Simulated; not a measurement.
# Te_H (0) in a 108-atom cell of BeH2 (Ibam), part 2 of 2

How does the lattice of BeH2 (Ibam) respond to Te_H at charge 0, and which states lie at the filling edge? The model is a cell of 108 host atoms with 1 H taken out and 1 Te put in.

Plane-wave PAW DFT, PBEsol; relaxation and single points of a defect supercell.

So far: Set-up; Relaxation, PBEsol.

**3. Single point on the relaxed structure**

Level of this step: plane-wave PAW DFT, PBEsol; single point of a neutral defect supercell on the structure relaxed with PBEsol.

This run also reports how far each state near the gap is spread, and the spin density at the nuclei.

q0_M1.point/input.yaml reads:

```yaml
crystal:
  checkpoint: "../q0_M1.relax.run"
  host: checkpoint
basis:
  ecutwfc: 420
  xc_grid: 2
hamiltonian:
  xc: pbesol
kpoints:
  mp_grid: { grid: [1, 1, 1] }
magnetization:
  spin_polarized: true
  initial_magnetization: 1
  spin_locking: { lock_magnetization: hard }
scf:
  occupations: { method: fermi_dirac, width: 0.01 }
  max_iter: 60
output:
  forces: true
  eigenvalues: true
  charged_corrections:
    epsilon: [3.63, 3.74, 3.59]
    static_epsilon: [4.37, 5.16, 5.26]
    defect_position: [0.637657, 0.550862, 0.5]
  eigenstates: { localisation: true }
  populations: true
  efg: {}
checkpoint:
  read: "../q0_M1.relax.run"
  write: "../q0_M1.point.run"
  compress: false
  write_wavefunctions: false
  write_every: 100000
```

Run with:

```bash
> dft run input.yaml --threads 2 --pin off --max-ram 3768MiB --backend cpu --events-out ev --progress --plain --runs-dir out
```

Numbers of over 12 decimals in the logs are rounded to 6 here.

Output:

```text
[...]
crystal.checkpoint: the structure is that of <dir>, a `relax` run, at its step 9: its result, under pbesol at a charge of 0 e; 108 atoms read, 0 with a starting moment; crystal.structure_sha256 for this input is
Te: output.efg is read without spin–orbit coupling, which moves field gradients at and beside such atoms by some per cent and up to a factor of two; PAW files take it under magnetization.noncollinear and magnetization.spin_orbit
[...]
Crystal: 108 atoms, lattice volume = 790.810 Å³
Basis set: ecut = 420 eV, 15479 PW (Γ), exchange–correlation on 160×144×108 points (8 copies of the dense FFT grid, shifted against one another)
Bands: 188, of which v1, the nominal top of the filled ones, is band 80 counted from 1 (79 counted from 0)
Symmetry: 1 space group operations
[...]
k-points: 1
[...]
Stability of the state it starts from, as read at its close in the collinear treatment: not read negative (Ritz values of 1 − χ₀K, real part plus size of imaginary part, from 1.1 to 1.3, by its mixing steps under no symmetry); [...]
Starting moments: Σ|m| = 1 μB on 108 of 108 sites; this step starts from the density that it was given
[...]
iter 1 solved again at ethr=1.00e-12 eV; its pass at ethr=3.10e-3 eV (dr2=1.06e-9 eV) is discarded
[...]
SCF iter   2: F=-11265.274553 eV  HF=-11265.274553 eV  |F-HF|=3.24e-10  |Δ(HF+E_count)|=  1.71e-10  Δρ=1.26e-7 (↑1.26e-7 ↓1.20e-7)  dr2=4.84e-10  dr2_m=1.88e-11  M=1.000 μB ∫|m|=1.102 μB  ethr=1.00e-12  ⟨swp⟩=2.0  Hψ=543  notcnv=0
SCF 1 converged in 2 iterations: F = -11265.274553 eV  dr2 = 4.84e-10
[...]
SCF converged after 2 iterations
Magnetization: 1.0000 μB (80.0000 up, 79.0000 down)
Absolute magnetization: 1.1060 μB (∫|ρ↑−ρ↓|, with the PAW one-centre terms)
[...]
Per-site moments (μB) at R_I (Å): [(9.77640667798487e-5, 0.586326), (5.399742035235747e-5, 0.592212), (7.847139145066222e-5, 0.593405), [... 105 left out ...]
Free energy (F): -11265.274553 eV
[...]
Internal energy: -11265.274553 eV  (E = F + TS)
E sigma→0 (E₀):  -11265.274553 eV
Fermi energy:    1.978731 (↑ 3.089209, ↓ 1.778272) eV
[...]
--- Forces (eV/Å), atoms counted from 1 ---
  atom   1  Be    -0.00010379    -0.00038462     0.00013101
  atom   2  Be     0.00101966    -0.00013431     0.00014734
  [... 19 atoms left out ...]
  atom  22  Be    -0.00225421    -0.00194823     0.00061676
  [... 13 atoms left out ...]
  atom  36  Be    -0.00220196     0.00198600     0.00022169
  [... 17 atoms left out ...]
  atom  54  H      0.00117576     0.00069800    -0.00026210
  [... 2 atoms left out ...]
  atom  57  H      0.00143493     0.00112574     0.00230263
  [... 6 atoms left out ...]
  atom  64  Te     0.00658193     0.00053667     0.00059909
  [... 17 atoms left out ...]
  atom  82  H     -0.00075119     0.00212227     0.00015591
  [... 7 atoms left out ...]
  atom  90  H     -0.00054865     0.00044214     0.00016434
  [... 2 atoms left out ...]
  atom  93  H      0.00017319     0.00024716    -0.00219429
  [... 6 atoms left out ...]
  atom 100  H     -0.00145026    -0.00148005     0.00092382
  [... 5 atoms left out ...]
  atom 106  H     -0.00138063    -0.00204757    -0.00104302
  [... 2 atoms left out ...]
  max |Σ_I F_I| component: 6.30e-6 eV/Å
--- PAW observables at the nuclei: V_zz in 10²¹ V/m², potentials from the cell's mean, atoms counted from 1 ---
  [... 42 lines on atoms farther from the defect left out ...]
  atom  22  Be V_zz =    +0.194756   η = 0.2188   by run symmetry: allowed
            electrostatic potential = -237.043427 V   contact ρ = 235.780219 e/Å³   contact ρ_s (e/Å³): all electrons -0.014011, valence -0.016178
  [... 26 lines on atoms farther from the defect left out ...]
  atom  36  Be V_zz =    +0.096858   η = 0.4870   by run symmetry: allowed
[...]
atom  54  H  V_zz =    +1.030000   η = 0.7561   by run symmetry: allowed
[...]
atom  57  H  V_zz =    +1.216449   η = 0.3846   by run symmetry: allowed
[...]
atom  64  Te V_zz =   +53.283696   η = 0.5940   by run symmetry: allowed
[...]
atom  82  H  V_zz =    +0.855535   η = 0.9080   by run symmetry: allowed
[...]
atom  90  H  V_zz =    +1.035018   η = 0.7514   by run symmetry: allowed
[...]
atom  93  H  V_zz =    +1.217398   η = 0.3858   by run symmetry: allowed
[...]
atom 100  H  V_zz =    +1.095515   η = 0.5515   by run symmetry: allowed
[...]
atom 106  H  V_zz =    +1.096630   η = 0.5520   by run symmetry: allowed
[...]
--- Band table (eV) ---
[...]
--- Löwdin populations: 108 sites ---
  site symbol       q [e]    m [muB]
     0     Be      0.5848     0.0000
     1     Be      0.5788    -0.0001
  [... 19 atoms left out ...]
    21     Be      0.5916    -0.0021
  [... 13 atoms left out ...]
    35     Be      0.6173    -0.0021
  [... 17 atoms left out ...]
    53      H      1.5462     0.0098
  [... 2 atoms left out ...]
    56      H      1.5698     0.0459
  [... 6 atoms left out ...]
    63     Te     16.5763     0.7114
  [... 17 atoms left out ...]
    81      H      1.5402     0.0002
  [... 7 atoms left out ...]
    89      H      1.5462     0.0100
  [... 2 atoms left out ...]
    92      H      1.5701     0.0449
  [... 6 atoms left out ...]
    99      H      1.5604     0.0140
  [... 5 atoms left out ...]
   105      H      1.5604     0.0141
  [... 2 atoms left out ...]
  spilling = 0.059031 (of n_electrons = 159.000000)
```

Wall time 29 s (2 threads of Arm Neoverse V2, shared host); peak memory 1.2 GiB; 56 s of CPU time.

From eigenstates.tsv, first k-point; energies on the run's zero. The participation number counts the atoms that a state is spread over, of 108; bands count from 0.

```csv
spin,band,energy (eV),occupation,participation,largest share on,share
down,73,-0.860,1.00,46.8,H68,0.07
down,74,-0.821,1.00,29.9,H59,0.09
down,75,-0.695,1.00,31.1,H62,0.08
down,76,-0.423,1.00,56.7,H65,0.05
down,77,0.837,1.00,10.6,Te64,0.25
down,78,1.233,1.00,5.9,Te64,0.39
down,79,2.324,0.00,4.4,Te64,0.46
down,80,4.553,0.00,74.2,H69,0.03
down,81,4.871,0.00,95.6,Be32,0.02
down,82,5.169,0.00,59.5,H73,0.04
down,83,5.310,0.00,65.0,Be36,0.04
up,74,-0.844,1.00,31.7,H59,0.09
up,75,-0.705,1.00,31.1,H62,0.08
up,76,-0.437,1.00,56.9,H65,0.05
up,77,0.729,1.00,10.4,Te64,0.26
up,78,1.090,1.00,6.1,Te64,0.38
up,79,1.633,1.00,4.6,Te64,0.44
up,80,4.545,0.00,74.5,Be27,0.03
up,81,4.858,0.00,95.1,Be32,0.02
up,82,5.160,0.00,61.3,H73,0.03
up,83,5.296,0.00,66.0,Be36,0.04
up,84,5.493,0.00,58.8,Be15,0.04
```

Under PBEsol at the zone centre alone, the highest filled state is spin up, spread over 5 of 108 atoms, and the lowest empty one, 0.69 eV above it, is spin down, spread over 4 of 108 atoms.

Valence electrons by atom (Löwdin), nearest atoms first, with the excess over far atoms of the same element, which can also hold differences between inequivalent host sites (the log counts sites from 0):

```csv
atom,distance from the centre (Å),electrons,excess
Te64,0.59,16.576,-
Be36,1.98,0.617,0.039
Be22,2.02,0.592,0.013
H82,2.34,1.540,-0.043
H54,2.44,1.546,-0.037
H90,2.44,1.546,-0.037
H93,2.78,1.570,-0.013
H57,2.79,1.570,-0.013
```

The largest moments in the atoms' spheres: Te64 0.22, H57 0.03, H93 0.03, H52 0.01, H88 0.01, Be16 0.01 μB.

Contact couplings A = (2/3) μ0 ge μB gN μN ρs / (2S h), for each element's most abundant magnetic isotope:

```csv
atom,isotope,distance from the centre (Å),contact spin density (e/Å³),A (MHz)
H57,1H,2.79,0.134,88.4
H93,1H,2.78,0.131,87.0
Te64,125Te,0.59,-0.267,56.2
H52,1H,4.22,0.0739,49.0
H88,1H,4.21,0.0737,48.8
H107,1H,2.86,0.0407,27.0
H101,1H,2.88,0.0396,26.2
H106,1H,2.85,0.0383,25.4
H100,1H,2.86,0.0383,25.4
H45,1H,3.07,0.0330,21.9
```

**4. A variation**

The same structure is run with another model, to see what that does to the forces and levels; the change is named below.

q0_M1.try1/input.yaml reads:

```yaml
crystal:
  lattice:
    - [7.9866523, 8.75735956, 0.0]
    - [-3.99332615, 8.75735956, 0.0]
    - [0.0, 0.0, 7.53777216]
  atoms:
    - { symbol: Be, position: [0.16972748, 0.32993809, 0.75457972] }
    - { symbol: Be, position: [0.16414713, 0.83624916, 0.25078656] }
[... 1 atom line left out ...]
    - { symbol: Be, position: [0.47175324, 0.51045201, 0.25554671] }
[... 5 atom lines left out ...]
    - { symbol: Be, position: [0.4713859, 0.5104448, 0.74597821] }
[... 11 atom lines left out ...]
    - { symbol: Be, position: [0.46014418, 0.67605544, 0.50077629] }
[... 13 atom lines left out ...]
    - { symbol: Be, position: [0.79011198, 0.58376121, 0.50000252] }
[... 17 atom lines left out ...]
    - { symbol: H, position: [0.74441996, 0.68098437, 0.35146703] }
[... 2 atom lines left out ...]
    - { symbol: H, position: [0.58392427, 0.48722286, 0.84681051] }
[... 6 atom lines left out ...]
    - { symbol: Te, position: [0.65081651, 0.47428233, 0.5015622] }
[... 17 atom lines left out ...]
    - { symbol: H, position: [0.50675375, 0.79414078, 0.50078375] }
[... 7 atom lines left out ...]
    - { symbol: H, position: [0.74476603, 0.68172779, 0.64797914] }
[... 2 atom lines left out ...]
    - { symbol: H, position: [0.58427493, 0.48773906, 0.15504094] }
[... 6 atom lines left out ...]
    - { symbol: H, position: [0.40219439, 0.6536865, 0.65739029] }
[... 5 atom lines left out ...]
    - { symbol: H, position: [0.40248177, 0.65374384, 0.34387851] }
[... 1 atom line left out ...]
    - { symbol: H, position: [0.7832097, 0.80835318, 0.8475192] }
  host:
    repeats: [1, 1, 1]
    atoms:
      - { symbol: Be, position: [0.16666667, 0.33333333, 0.75] }
      - { symbol: Be, position: [0.16666667, 0.83333333, 0.25] }
      # ... 106 more atoms of the perfect host
basis:
  ecutwfc: 420
  xc_grid: 2
hamiltonian:
  xc: pbesol
  pseudopotentials: { kind: nc }
kpoints:
  mp_grid: { grid: [1, 1, 1] }
magnetization:
  spin_polarized: true
  initial_magnetization: 1
  spin_locking: { lock_magnetization: hard }
scf:
  occupations: { method: fixed }
  lower_state_search: standard
  max_iter: 60
output:
  forces: true
  eigenvalues: true
  charged_corrections:
    epsilon: [3.63, 3.74, 3.59]
    static_epsilon: [4.37, 5.16, 5.26]
    defect_position: [0.637657, 0.550862, 0.5]
```

Output:

```text
[...]
Warning: basis.ecutwfc = 420 eV is below the records' recommended 1197.300995 eV, and the density's cutoff is lower with it unless basis.ecutrho_ratio is high enough to keep the records' density cutoff: compare with a run at a higher cutoff
[...]
Crystal: 108 atoms, lattice volume = 790.810 Å³
Basis set: ecut = 420 eV, 15479 PW (Γ), exchange–correlation on 160×144×108 points (8 copies of the dense FFT grid, shifted against one another)
Bands: 224, of which v1, the nominal top of the filled ones, is band 116 counted from 1 (115 counted from 0)
Symmetry: 1 space group operations
[...]
k-points: 1
[...]
Starting moments: Σ|m| = 1 μB on 108 of 108 sites
[...]
SCF iter   1: F=—  HF=-17047.722778 eV  |F-HF|=—  |Δ(HF+E_count)|=         —  Δρ=1.36e-1 (↑1.36e-1 ↓1.34e-1)  dr2=1.20e2  dr2_m=8.50e-2  M=1.000 μB ∫|m|=1.030 μB  β_m=0.30  ethr=3.10e-3  ⟨swp⟩=5.0  Hψ=1608  notcnv=0  defer=212
[...]
SCF iter   9: F=-17001.984178 eV  HF=-17001.984178 eV  |F-HF|=6.22e-10  |Δ(HF+E_count)|=   9.14e-7  Δρ=1.09e-6 (↑1.07e-6 ↓1.09e-6)  dr2=4.01e-8  dr2_m=5.50e-11  M=1.000 μB ∫|m|=1.101 μB  ethr=4.33e-11  ⟨swp⟩=16.0  Hψ=3767  notcnv=0
SCF 1 converged in 9 iterations: F = -17001.984178 eV  dr2 = 4.01e-8
iteration 9: the least curvature of the free energy that was read at this close is 0.779 (0.779 in the run's own bands): not negative
SCF converged after 9 iterations
[...]
Magnetization: 1.0000 μB (116.0000 up, 115.0000 down)
Absolute magnetization: 1.1005 μB (∫|ρ↑−ρ↓|)
[...]
Per-site moments (μB) at R_I (Å): [(0.000113483, 0.586326), (5.693019501523103e-5, 0.592212), (7.983977339872697e-5, 0.593405), [... 105 left out ...]
Free energy (F): -17001.984178 eV
[...]
Internal energy: -17001.984178 eV  (E = F + TS)
E sigma→0 (E₀):  -17001.984178 eV
Fermi energy:    1.840493 (↑ 1.840493, ↓ 1.473230) eV
[...]
--- Forces (eV/Å), atoms counted from 1 ---
  atom   1  Be     0.01059228     0.00216168     0.01892991
  atom   2  Be    -0.00263642     0.00316077     0.00291320
  [... 19 atoms left out ...]
  atom  22  Be     0.02249339     0.05074575     0.00088530
  [... 13 atoms left out ...]
  atom  36  Be     0.01226358    -0.02270064     0.00109094
  [... 17 atoms left out ...]
  atom  54  H     -0.15478374    -0.02234986    -0.03983318
  [... 2 atoms left out ...]
  atom  57  H      0.13526395    -0.00075419    -0.04678539
  [... 6 atoms left out ...]
  atom  64  Te    -0.08474205     0.03269320     0.00213708
  [... 17 atoms left out ...]
  atom  82  H      0.09797482     0.11941385     0.00022859
  [... 7 atoms left out ...]
  atom  90  H     -0.15624886    -0.02178362     0.03909629
  [... 2 atoms left out ...]
  atom  93  H      0.13399794    -0.00082338     0.04867533
  [... 6 atoms left out ...]
  atom 100  H     -0.12049295    -0.00977341     0.05434744
  [... 5 atoms left out ...]
  atom 106  H     -0.12062621    -0.00997436    -0.05519554
  [... 2 atoms left out ...]
  max |Σ_I F_I| component: 3.89e-3 eV/Å
--- Band table (eV) ---
[...]
```

It took 29 s on 2 threads; peak memory 1.2 GiB; 58 s of CPU time.

The column dr2 measures how far the density is from self-consistency, as an energy; F and HF (Harris–Foulkes) agree once it is small.

The change under test: hamiltonian.pseudopotentials = {"kind": "nc"} and scf.lower_state_search = "standard". Keys that steer the run, such as step limits, occupations and the start, can differ too, as the input shows.

With another functional, other potentials or another cell content the total energies don't compare. The largest force component is 0.156 eV/Å, against 0.007 at the end of the first run.

From the caveats of place-levels on the PBEsol run of this state at the zone centre alone, each cut to its opening words:

- charge 0 (1 μB): its only k-point is the zone centre, where a defect's energies can be off by tenths of an eV or more
- charge 0 (1 μB): flagged: stability check not made

**5. What came out**

| Property | Result |
| --- | --- |
| charge | 0 |
| total moment | 1.00 μB, locked in the input |
| energy gained in the first finished relaxation of this state as set up | 22.78 eV, from the randomly displaced start |
| largest displacement from the ideal sites | 0.61 Å |
| neighbours of Te64 | Be 2.28, Be 2.33, H 2.53, H 2.53, Be 2.63, H 2.71, H 2.72, H 2.72, H 2.72, Be 2.73, Be 2.74 Å |
| move of Te64 off its site | 0.59 Å |
| highest filled state at the first k-point | spin up, spread over 5 of 108 atoms |
| lowest empty state at the first k-point | 0.69 eV above it, spin down, spread over 4 of 108 atoms |
| largest contact hyperfine coupling | 88 MHz (1H, H57) |

In words: At charge 0 the cell relaxes by 22.78 eV from its start (a figure that depends in part on that start) in its first finished relaxation; after the last one (PBEsol) atoms stand up to 0.61 Å from the ideal sites; at the first k-point the highest filled state is spread over 5 of 108 atoms and the lowest empty one lies 0.69 eV above it. place-levels (PBEsol) holds charge 0 at 1 μB, and puts (+1/0) at 3.48 eV (no change of the lowest state) and (0/−1) at 2.85 eV (no change of the lowest state) above the valence top, with a gap of 4.88 eV. The energy fell by 22.782 eV from the randomly displaced start; against the sites as typed, Be22 ends farthest off, by 0.61 Å, once the mean shift is taken out. What this leaves open: sampling at the zone centre alone can move energies of charged and open-shell states by tenths of an eV or more in cells of this size; the images are only 7.5 Å apart; PBEsol makes the gap too small and tends to spread out bound carriers; spin–orbit coupling, which can matter with heavy atoms, is left out.

[Logs are printed without paths, hosts, clocks, repeated set-up lines and the standing remarks that a program may print on its own settings, such as how far it seeks lower states.]

[Hosts, paths, dates, database ids (printed as entryN), source tags and the programs' standing remarks are cut or masked in the printed files.]

[A defect's name tells the site on which it was built; relaxed atoms can leave that site.]

[For some hosts the program warned that the k-mesh of the response run may be too coarse for force constants and the static dielectric constant; such warnings are not shown here.]
